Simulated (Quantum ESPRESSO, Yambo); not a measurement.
Two runs on BP (F-43m).

```xyz
2
Lattice="0.0000 2.2690 2.2690 2.2690 0.0000 2.2690 2.2690 2.2690 0.0000" Properties=species:S:1:pos:R:3 pbc="T T T"
B     0.0000    0.0000    0.0000
P     1.1345    1.1345    1.1345
```

The cell and positions come from the Crystallography Open Database and are kept as given unless a step says otherwise.

The first (Yambo, G0W0 on PBE, norm-conserving files, 4×4×4 mesh, 101 bands, screening to 210.9 eV, Godby-Needs plasmon pole) moved the gap on the mesh from 1.35 eV to 2.05 eV.

What gap does the second give (Yambo, evGW0 on PBE, norm-conserving files, 4×4×4 mesh, 101 bands, screening to 210.9 eV, Godby-Needs plasmon pole, carried to self-consistency)?

2.13 eV, that is +0.08 eV from the first. Updating the levels in G widens the gap a little.

A denser mesh or path gives a starting gap of 1.26 eV: the GW mesh misses a band edge, so its gaps are not the fundamental one.

The 4×4×4 mesh is coarse for this cell, which bears on the long-range parts of exchange and screening.

Wall times in the study that this comes from, which may hold more runs than are used here (PBE, BP, 2 atoms, cutoff 68 Ry), all on 4 MPI ranks of Arm Neoverse V1, shared host:

| program | run | k-mesh | bands | wall time |
| --- | --- | --- | --- | --- |
| Quantum ESPRESSO's pw.x | SCF | 8×8×8 | – | 2.2 s |
| Quantum ESPRESSO's pw.x | states at fixed density | 4×4×4 | 101 | 2.7 s |

Each time is that of one step. Some steps read the files of earlier runs, which need not all be listed here.

[Paths, hosts, dates, memory and timing lines, banners, echoed tables and standing remarks are left out of the program output.]

[Logs are printed without paths, hosts, clocks, repeated set-up lines and the standing remarks that a program may print on its own settings, such as how far it seeks lower states.]

[Runs of the session that timed out or met a known fault of the program may be left out.]

[Hosts, paths, dates, database ids (printed as entryN), source tags and the programs' standing remarks are cut or masked in the printed files.]

[This study's Quantum ESPRESSO runs used version 7.5.]
